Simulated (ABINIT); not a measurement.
MgO (P6_3/mmc), treated twice.

The structure is hexagonal, space group P6_3/mmc (No. 194). Conventional cell: a = 3.486 Å, b = 3.486 Å, c = 4.178 Å, α = 90.00°, β = 90.00°, γ = 120.00°. Nearest to Mg lie 5 O at 2.01 to 2.09 Å. Nearest to O lie 5 Mg at 2.01 to 2.09 Å. Farther neighbours and most contacts between anions are not listed.

```
Mg O
1.0
     3.48638    0.00000    0.00000
    -1.74319    3.01929    0.00000
     0.00000    0.00000    4.17804
Mg O
2 2
Direct
  0.66667 0.33333 0.75000
  0.33333 0.66667 0.25000
  0.66667 0.33333 0.25000
  0.33333 0.66667 0.75000
```

The cell and positions are those that the Materials Project relaxed with its own functionals (PBE, PBE+U or r2SCAN), kept fixed. This is not the form that MgO usually takes at ambient conditions.

The first (ABINIT, G0W0 on LDA, norm-conserving files, 3×3×4 mesh, 45 bands, screening to 106.1 eV, Godby-Needs plasmon pole) moved the gap on the mesh from 3.37 eV to 5.53 eV.

**Question.** What gap does the second give (ABINIT, evGW0 on LDA, norm-conserving files, 3×3×4 mesh, 45 bands, screening to 106.1 eV, Godby-Needs plasmon pole, carried to self-consistency)?

5.87 eV, that is +0.34 eV from the first. Updating the levels in G widens the gap a little.

The 3×3×4 mesh is coarse for this cell, which bears on the long-range parts of exchange and screening.

Measured cost of this study's runs, whether or not they are used above (ABINIT, LDA, MgO, 4 atoms, cutoff 38 Ha), all on 4 MPI ranks of Arm Neoverse V1, shared host:

| run | k-mesh | bands | screening cutoff | frequencies | runs | wall time |
| --- | --- | --- | --- | --- | --- | --- |
| SCF | 6×6×6 | – | – | – | 1 | 19 s |
| states at fixed density | 3×3×4 | 49 | – | – | 1 | 10 s |
| screening | 3×3×4 | 45 | 3.9 Ha | plasmon pole | 1 | 9.1 s |
| G0W0 self-energy | 3×3×4 | 45 | 3.9 Ha | plasmon pole | 1 | 2.7 s |
| evGW0 self-energy, one cycle | 3×3×4 | 45 | 3.9 Ha | plasmon pole | 3 | 41 s each |

Each time is that of one step. Some steps read the files of earlier runs, which need not all be listed here.

[Paths, hosts, dates, memory and timing lines, banners, echoed tables and standing remarks are left out of the program output.]

[Logs are printed without paths, hosts, clocks, repeated set-up lines and the standing remarks that a program may print on its own settings, such as how far it seeks lower states.]

[Runs of the session that timed out or met a known fault of the program may be left out.]

[Hosts, paths, dates, database ids (printed as entryN), source tags and the programs' standing remarks are cut or masked in the printed files.]

[G0W0 gaps are taken among the corrected bands and points alone; a level outside them can change the order at an edge.]

[Where the unnamed code stands beside ABINIT at settings called matched, ABINIT's density can come from a denser mesh and the files from another edition; pairs whose starting gaps differed by over 0.03 eV were left out, so agreement reads better than it is.]
